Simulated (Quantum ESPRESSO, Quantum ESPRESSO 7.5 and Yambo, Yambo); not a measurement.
# Te2Mo (P6_3/mmc): Bethe-Salpeter spectra with Yambo

How far does the k mesh set the exciton binding of Te2Mo (P6_3/mmc)?

Method: PBE and many-body steps on it, plane waves, in Quantum ESPRESSO 7.5 and Yambo 5.3.0.

Report form: the programs' logs are mostly left out.

## (1) Starting point

The structure is hexagonal, space group P6_3/mmc (No. 194). Conventional cell: a = 3.518 Å, b = 3.518 Å, c = 13.974 Å, α = 90.00°, β = 90.00°, γ = 120.00°. Nearest to Te lie 3 Mo at 2.72 Å. Mo has 6 Te at 2.72 Å nearest. Farther neighbours and most contacts between anions are not listed.

The cell and positions come from the Crystallography Open Database and are kept as given unless a step says otherwise. Spin-orbit coupling is left out unless a step names it.

## (2) Empty states on the mesh, 3×3×1 mesh, 182 bands

This step: Quantum ESPRESSO 7.5; DFT, PBE, plane waves, norm-conserving pseudopotentials.

The sums over transitions need many empty states on a uniform mesh; this step solves for them.

The input, pw.in:

```
&control
  calculation = 'nscf'
  prefix = 'x'
  outdir = 'o'
  pseudo_dir = 'pseudo'
/
&system
  ibrav = 0
  nat = 6
  ntyp = 2
  ecutwfc = 88.0
  nbnd = 182
  force_symmorphic = .true.
/
&electrons
  conv_thr = 1e-9
  electron_maxstep = 80
  diago_full_acc = .true.
  diago_thr_init = 5e-6
/
ATOMIC_SPECIES
  Te 127.6 Te.upf
  Mo 95.95 Mo.upf
CELL_PARAMETERS angstrom
  3.5182000000 -0.0000000000 0.0000000000
  -1.7591000000 3.0468505756 0.0000000000
  0.0000000000 0.0000000000 13.9736000000
ATOMIC_POSITIONS crystal
  Te 0.3333333333 0.6666666667 0.6210000000
  Te 0.6666666667 0.3333333333 0.1210000000
  Te 0.3333333333 0.6666666667 0.8790000000
  Te 0.6666666667 0.3333333333 0.3790000000
  Mo 0.3333333333 0.6666666667 0.2500000000
  Mo 0.6666666667 0.3333333333 0.7500000000
K_POINTS automatic
  3 3 1 0 0 0
```

Run with:

```console
> OMP_NUM_THREADS=1 mpirun -n 16 pw.x -nk 4 -in pw.in > pw.out
```

Elapsed: 12 s, on 16 MPI ranks of Arm Neoverse V2, shared host; peak memory 1.6 GiB; 3.1 min of CPU time.

This step gave:

| Item | Value |
| --- | --- |
| gap | 0.9746 eV |
| k of the valence top | 0, 0, 0 |
| k of the conduction bottom | 0.3333, 0.3333, 0 |
| least direct gap | 1.038 eV |
| k points computed | 3 |
| lowest point of the top converged band, above the valence top | 39.07 eV |

On this mesh the gap is 0.975 eV.

The density comes from a self-consistent run that is not shown.

## (3) Conversion and set-up

This step: Yambo 5.3.0; conversion and set-up on PBE, plane waves, norm-conserving pseudopotentials.

The states are converted to the many-body program's format and the q mesh is built.

Run with:

```console
> (cd o/x.save; p2y > p2y.log; mv SAVE ../..); yambo > setup.log
```

## (4) Screening and self-energy, 3×3×1 mesh, 182 bands, screening to 95.2 eV

Now the one-shot GW correction: screening in the RPA, then the self-energy of the levels asked for.

This step: G0W0 on PBE, plane waves, norm-conserving pseudopotentials.

The input, gw1.in:

```
HF_and_locXC
gw0
dyson
ppa
em1d
rim_cut
RandQpts= 1000000
RandGvec= 1 RL
EXXRLvcs= 88 Ry
VXCRLvcs= 352 Ry
Chimod= "HARTREE"
% BndsRnXp
 1 | 182 |
%
NGsBlkXp= 7 Ry
% LongDrXp
 1 | 1 | 1 |
%
% GbndRnge
 1 | 182 |
%
DysSolver= "n"
ExtendOut
PPAPntXp= 27.21138 eV
% QPkrange
 1 | 1 | 61 | 64 |
 3 | 3 | 61 | 64 |
%
```

Run with:

```console
> OMP_NUM_THREADS=2 mpirun -n 8 yambo -F gw1.in -J gw1 -C gw1 > gw1.log
```

This step gave:

```
G0W0 gap on the points computed              : 1.425 eV
starting gap on the mesh                     : 0.9746 eV
k of the valence top                         : 0, 0, 0
k of the conduction bottom                   : 0.3333, 0.3333, 0
least direct G0W0 gap on the computed points : 1.471 eV
```

The gap on the mesh goes from 0.97 eV to 1.42 eV, a correction of +0.45 eV.

The gap opens by 0.450 eV; the next steps shift the empty bands rigidly by 0.433 eV, the correction at the start's least direct gap. The exciton steps add spin-orbit coupling, which this shift does not hold.

## (5) Empty states on the mesh, 3×3×1 mesh, 194 bands

This step: Quantum ESPRESSO 7.5; DFT, PBE with spin-orbit coupling, plane waves, norm-conserving pseudopotentials.

pw.in: that of step 2 with these lines changed.

```diff
@@ -11,4 +11,6 @@
   ecutwfc = 88.0
-  nbnd = 182
+  nbnd = 194
   force_symmorphic = .true.
+  noncolin = .true.
+  lspinorb = .true.
 /
```

Run with:

```console
> OMP_NUM_THREADS=1 mpirun -n 16 pw.x -nk 4 -in pw.in > pw.out
```

Elapsed: 13 s, on 16 MPI ranks; peak memory 2.5 GiB.

Numbers from this step:

```
gap                                                           : 0.9280 eV
k of the valence top                                          : 0, 0, 0
k of the conduction bottom                                    : 0.3333, 0.3333, 0
least direct gap                                              : 0.9720 eV
k points computed                                             : 3
lowest point of the top converged band, above the valence top : 14.74 eV
```

On this mesh the gap is 0.928 eV.

The density comes from a self-consistent run that is not shown, made with spin-orbit coupling and fully relativistic files.

## (6) Conversion and set-up

This step: Yambo 5.3.0; conversion and set-up on PBE with spin-orbit coupling, plane waves, norm-conserving pseudopotentials.

Run with:

```console
> (cd o/x.save; p2y > p2y.log; mv SAVE ../..); yambo > setup.log
```

## (7) Excitons

Optical absorption needs the electron-hole interaction, solved here in a basis of vertical transitions on the mesh.

This step: Bethe-Salpeter equation on PBE with a scissors shift with spin-orbit coupling, plane waves, norm-conserving pseudopotentials.

The input, bse3.in:

```
optics
bss
bse
em1s
dipoles
rim_cut
RandQpts= 1000000
RandGvec= 1 RL
Chimod= "HARTREE"
BSKmod= "SEX"
BSEmod= "resonant"
BSSmod= "d"
BSENGexx= 20 Ry
BSENGBlk= 4 Ry
% BSEQptR
 1 | 1 |
%
% BSEBands
 115 | 132 |
%
% BEnRange
 0 | 4 | eV
%
% BDmRange
 0.1 | 0.1 | eV
%
BEnSteps= 81
% BLongDir
 1 | 0 | 0 |
%
% BndsRnXs
 89 | 194 |
%
NGsBlkXs= 4 Ry
% LongDrXs
 1 | 1 | 1 |
%
% KfnQP_E
 0.433 | 1.0 | 1.0 |
%
WRbsWF
FFTGvecs= 40 Ry
```

Run with:

```console
> OMP_NUM_THREADS=4 mpirun -n 4 yambo -F bse3.in -J bse3 -C bse3 > bse3.log
```

This step gave:

* transitions in the window: 720
* direct gap of the transition levels: 1.405 eV
* lowest state: 1.085 eV
* first strong exciton (over a fiftieth of the strongest listed): 1.101 eV
* binding of the lowest state below the direct gap: 0.3198 eV
* Coulomb term of one mesh cell: 0.1940 eV

The binding is 1.6 times the screened Coulomb term of one mesh cell (0.19 eV), so it is not shown settled.

The lowest state lies at 1.085 eV, 0.320 eV under the direct gap.

Lines within 3 meV are set at the lowest of them, and the highest group, which the list may cut short, is left out. Exciton lines, with heights relative to the strongest:

| position (eV) | lines merged | strength, relative |
| --- | --- | --- |
| 1.085 | 4 | 0.0 |
| 1.101 | 4 | 73 |
| 1.223 | 4 | 0.0 |
| 1.304 | 4 | 100 |
| 1.422 | 2 | 21 |
| 1.429 | 3 | 0.0 |
| 1.453 | 1 | 0.0 |
| 1.458 | 1 | 0.0 |

Field along x; broadening 0.1 eV; transition window only. Limits: finite bands, cutoff and mesh; coarse k mesh; exciton not shown settled in the k mesh. Table of ε₂ by photon energy; read off at these points:

| photon energy (eV) | BSE | no electron-hole interaction |
| --- | --- | --- |
| 0.00 | 0.482 | 0.363 |
| 0.15 | 0.605 | 0.437 |
| 0.30 | 0.787 | 0.540 |
| 0.40 | 0.965 | 0.631 |
| 0.55 | 1.39 | 0.825 |
| 0.70 | 2.24 | 1.14 |
| 0.85 | 4.40 | 1.70 |
| 0.95 | 8.51 | 2.36 |
| 1.10 | 25.6 | 4.57 |
| 1.25 | 28.8 | 12.6 |
| 1.30 | 33.7 | 19.8 |
| 1.40 | 23.3 | 41.7 |
| 1.50 | 15.3 | 25.6 |
| 1.65 | 8.82 | 18.0 |
| 1.80 | 4.67 | 19.8 |
| 1.95 | 3.61 | 7.05 |
| 2.05 | 4.42 | 4.48 |
| 2.20 | 6.82 | 3.60 |
| 2.35 | 12.0 | 4.28 |
| 2.50 | 28.6 | 6.09 |
| 2.60 | 18.8 | 10.6 |
| 2.75 | 19.7 | 21.6 |
| 2.90 | 26.5 | 23.1 |
| 3.00 | 32.8 | 22.2 |
| 3.05 | 27.0 | 20.0 |
| 3.15 | 15.7 | 23.6 |
| 3.30 | 8.22 | 20.6 |
| 3.45 | 5.56 | 11.5 |
| 3.60 | 6.09 | 6.24 |
| 3.70 | 5.51 | 4.33 |
| 3.85 | 2.32 | 5.89 |
| 4.00 | 1.99 | 6.50 |

## (8) Empty states on the mesh, 6×6×2 mesh, 194 bands

This step: Quantum ESPRESSO 7.5; DFT, PBE with spin-orbit coupling, plane waves, norm-conserving pseudopotentials.

pw.in: that of step 5 with these lines changed.

```diff
@@ -37,2 +37,2 @@
 K_POINTS automatic
-  3 3 1 0 0 0
+  6 6 2 0 0 0
```

Run with:

```console
> OMP_NUM_THREADS=1 mpirun -n 16 pw.x -nk 4 -in pw.in > pw.out
```

The job ended after 58 s (16 MPI ranks; peak memory 3 GiB; 15 min of CPU time).

This step gave:

| Quantity | Value |
| --- | --- |
| gap | 0.8084 eV |
| k of the valence top | 0, 0, 0 |
| k of the conduction bottom | 0.1667, 0.1667, 0 |
| least direct gap | 0.9720 eV |
| k points computed | 14 |
| lowest point of the top converged band, above the valence top | 14.74 eV |

On this mesh the gap is 0.808 eV.

## (9) Conversion and set-up

This step: Yambo 5.3.0; conversion and set-up on PBE with spin-orbit coupling, plane waves, norm-conserving pseudopotentials.

Run with:

```console
> (cd o/x.save; p2y > p2y.log; mv SAVE ../..); yambo > setup.log
```

## (10) k mesh (6×6×2)

This step: Bethe-Salpeter equation on PBE with a scissors shift with spin-orbit coupling, plane waves, norm-conserving pseudopotentials.

bse5.in, as its differences from bse3.in of step 7:

```diff
@@ -18,3 +18,3 @@
 % BSEBands
- 115 | 132 |
+ 121 | 132 |
 %
```

Run with:

```console
> OMP_NUM_THREADS=4 mpirun -n 4 yambo -F bse5.in -J bse5 -C bse5 > bse5.log
```

Numbers from this step:

| Quantity | Value |
| --- | --- |
| transitions in the window | 2304 |
| direct gap of the transition levels | 1.405 eV |
| lowest state | 1.265 eV |
| first strong exciton (over a fiftieth of the strongest listed) | 1.265 eV |
| binding of the lowest state below the direct gap | 0.1395 eV |
| Coulomb term of one mesh cell | 0.1075 eV |

The binding is 1.3 times the screened Coulomb term of one mesh cell (0.11 eV), so it is not shown settled.

The lowest state lies at 1.265 eV, 0.140 eV under the direct gap.

Field along x; broadening 0.1 eV; transition window only. Limits: finite bands, cutoff and mesh; exciton not shown settled in the k mesh. The ε₂ by photon energy; read off at these points:

| photon energy (eV) | BSE | no electron-hole interaction |
| --- | --- | --- |
| 0.00 | 0.208 | 0.178 |
| 0.10 | 0.234 | 0.198 |
| 0.20 | 0.265 | 0.222 |
| 0.30 | 0.304 | 0.250 |
| 0.45 | 0.383 | 0.306 |
| 0.55 | 0.457 | 0.356 |
| 0.65 | 0.558 | 0.420 |
| 0.75 | 0.704 | 0.506 |
| 0.85 | 0.932 | 0.627 |
| 0.95 | 1.33 | 0.808 |
| 1.10 | 2.95 | 1.33 |
| 1.20 | 6.54 | 2.14 |
| 1.30 | 9.44 | 4.22 |
| 1.40 | 7.07 | 8.69 |
| 1.50 | 7.23 | 9.20 |
| 1.60 | 9.83 | 6.94 |
| 1.75 | 12.1 | 11.5 |
| 1.85 | 14.0 | 11.0 |
| 1.95 | 18.2 | 11.0 |
| 2.05 | 17.0 | 16.3 |
| 2.15 | 17.2 | 17.4 |
| 2.25 | 13.5 | 18.3 |
| 2.40 | 10.5 | 11.9 |
| 2.50 | 13.5 | 11.2 |
| 2.60 | 15.2 | 13.0 |
| 2.70 | 12.7 | 13.8 |
| 2.80 | 10.6 | 14.7 |
| 2.90 | 9.87 | 11.8 |
| 3.05 | 4.03 | 9.29 |
| 3.15 | 2.43 | 4.83 |
| 3.25 | 1.57 | 2.82 |
| 3.35 | 1.19 | 1.84 |
| 3.45 | 0.914 | 1.40 |
| 3.55 | 0.661 | 1.05 |
| 3.70 | 0.468 | 0.639 |
| 3.80 | 0.391 | 0.508 |
| 3.90 | 0.333 | 0.419 |
| 4.00 | 0.288 | 0.355 |

The window of bands is narrower than in the first exciton run, so this row is not like for like with it.

## (11) Empty states on the mesh, 9×9×2 mesh, 194 bands

This step: Quantum ESPRESSO 7.5; DFT, PBE with spin-orbit coupling, plane waves, norm-conserving pseudopotentials.

pw.in: that of step 8 with these lines changed.

```diff
@@ -37,2 +37,2 @@
 K_POINTS automatic
-  6 6 2 0 0 0
+  9 9 2 0 0 0
```

Run with:

```console
> OMP_NUM_THREADS=1 mpirun -n 16 pw.x -nk 4 -in pw.in > pw.out
```

Elapsed: 78 s, on 16 MPI ranks; peak memory 3 GiB; 21 min of CPU time.

This step gave:

```
gap                                                           : 0.7623 eV
k of the valence top                                          : 0, 0, 0
k of the conduction bottom                                    : 0.2222, 0.2222, 0
least direct gap                                              : 0.9720 eV
k points computed                                             : 24
lowest point of the top converged band, above the valence top : 14.62 eV
```

On this mesh the gap is 0.762 eV.

## (12) Conversion and set-up

This step: Yambo 5.3.0; conversion and set-up on PBE with spin-orbit coupling, plane waves, norm-conserving pseudopotentials.

Run with:

```console
> (cd o/x.save; p2y > p2y.log; mv SAVE ../..); yambo > setup.log
```

## (13) k mesh (9×9×2)

This step: Bethe-Salpeter equation on PBE with a scissors shift with spin-orbit coupling, plane waves, norm-conserving pseudopotentials.

bse7.in, as its differences from bse5.in of step 10:

```diff
@@ -18,3 +18,3 @@
 % BSEBands
- 121 | 132 |
+ 121 | 128 |
 %
```

Run with:

```console
> OMP_NUM_THREADS=4 mpirun -n 4 yambo -F bse7.in -J bse7 -C bse7 > bse7.log
```

Numbers from this step:

| Property | Result |
| --- | --- |
| transitions in the window | 2592 |
| direct gap of the transition levels | 1.405 eV |
| lowest state | 1.315 eV |
| first strong exciton (over a fiftieth of the strongest listed) | 1.315 eV |
| binding of the lowest state below the direct gap | 0.08992 eV |
| Coulomb term of one mesh cell | 0.08381 eV |

The binding is 1.1 times the screened Coulomb term of one mesh cell (0.08 eV), so it is not shown settled.

The lowest state lies at 1.315 eV, 0.090 eV under the direct gap.

Field along x; broadening 0.1 eV; transition window only. Limits: finite bands, cutoff and mesh; exciton not shown settled in the k mesh. ε₂ against photon energy; read off at these points:

| photon energy (eV) | BSE | no electron-hole interaction |
| --- | --- | --- |
| 0.00 | 0.167 | 0.148 |
| 0.10 | 0.187 | 0.164 |
| 0.20 | 0.210 | 0.183 |
| 0.30 | 0.239 | 0.206 |
| 0.45 | 0.295 | 0.249 |
| 0.55 | 0.345 | 0.287 |
| 0.65 | 0.411 | 0.335 |
| 0.75 | 0.500 | 0.398 |
| 0.85 | 0.629 | 0.483 |
| 0.95 | 0.830 | 0.604 |
| 1.10 | 1.48 | 0.926 |
| 1.20 | 2.69 | 1.38 |
| 1.30 | 5.31 | 2.44 |
| 1.40 | 5.47 | 4.68 |
| 1.50 | 5.70 | 5.39 |
| 1.60 | 9.26 | 5.57 |
| 1.75 | 11.4 | 9.92 |
| 1.85 | 15.3 | 11.5 |
| 1.95 | 19.9 | 15.2 |
| 2.00 | 21.0 | 16.3 |
| 2.05 | 20.5 | 18.1 |
| 2.15 | 17.1 | 19.7 |
| 2.25 | 15.3 | 19.4 |
| 2.40 | 12.3 | 14.4 |
| 2.50 | 9.48 | 12.7 |
| 2.60 | 6.68 | 9.34 |
| 2.70 | 6.65 | 6.76 |
| 2.80 | 5.96 | 6.57 |
| 2.90 | 3.20 | 6.15 |
| 3.05 | 1.41 | 2.37 |
| 3.15 | 0.959 | 1.44 |
| 3.25 | 0.726 | 0.980 |
| 3.35 | 0.569 | 0.757 |
| 3.45 | 0.451 | 0.580 |
| 3.55 | 0.372 | 0.459 |
| 3.70 | 0.291 | 0.346 |
| 3.80 | 0.252 | 0.295 |
| 3.90 | 0.221 | 0.256 |
| 4.00 | 0.196 | 0.224 |

The window of bands is narrower than in the first exciton run, so this row is not like for like with it.

## (14) Empty states on the mesh, 9×9×4 mesh, 194 bands

This step: Quantum ESPRESSO 7.5; DFT, PBE with spin-orbit coupling, plane waves, norm-conserving pseudopotentials.

pw.in: that of step 11 with these lines changed.

```diff
@@ -37,2 +37,2 @@
 K_POINTS automatic
-  9 9 2 0 0 0
+  9 9 4 0 0 0
```

Run with:

```console
> OMP_NUM_THREADS=1 mpirun -n 16 pw.x -nk 4 -in pw.in > pw.out
```

It took 2.4 min on 16 MPI ranks; peak memory 3 GiB; 38 min of CPU time.

Numbers from this step:

- gap: 0.7623 eV
- k of the valence top: 0, 0, 0
- k of the conduction bottom: 0.2222, 0.2222, 0
- least direct gap: 0.9720 eV
- k points computed: 43
- lowest point of the top converged band, above the valence top: 14.55 eV

On this mesh the gap is 0.762 eV.

## (15) Conversion and set-up

This step: Yambo 5.3.0; conversion and set-up on PBE with spin-orbit coupling, plane waves, norm-conserving pseudopotentials.

Run with:

```console
> (cd o/x.save; p2y > p2y.log; mv SAVE ../..); yambo > setup.log
```

(Part 1 of 2 ends here.)

[Paths, hosts, dates, memory and timing lines, banners, echoed tables and standing remarks are left out of the program output.]

[Logs are printed without paths, hosts, clocks, repeated set-up lines and the standing remarks that a program may print on its own settings, such as how far it seeks lower states.]

[Runs of the session that timed out or met a known fault of the program may be left out.]

[Hosts, paths, dates, database ids (printed as entryN), source tags and the programs' standing remarks are cut or masked in the printed files.]
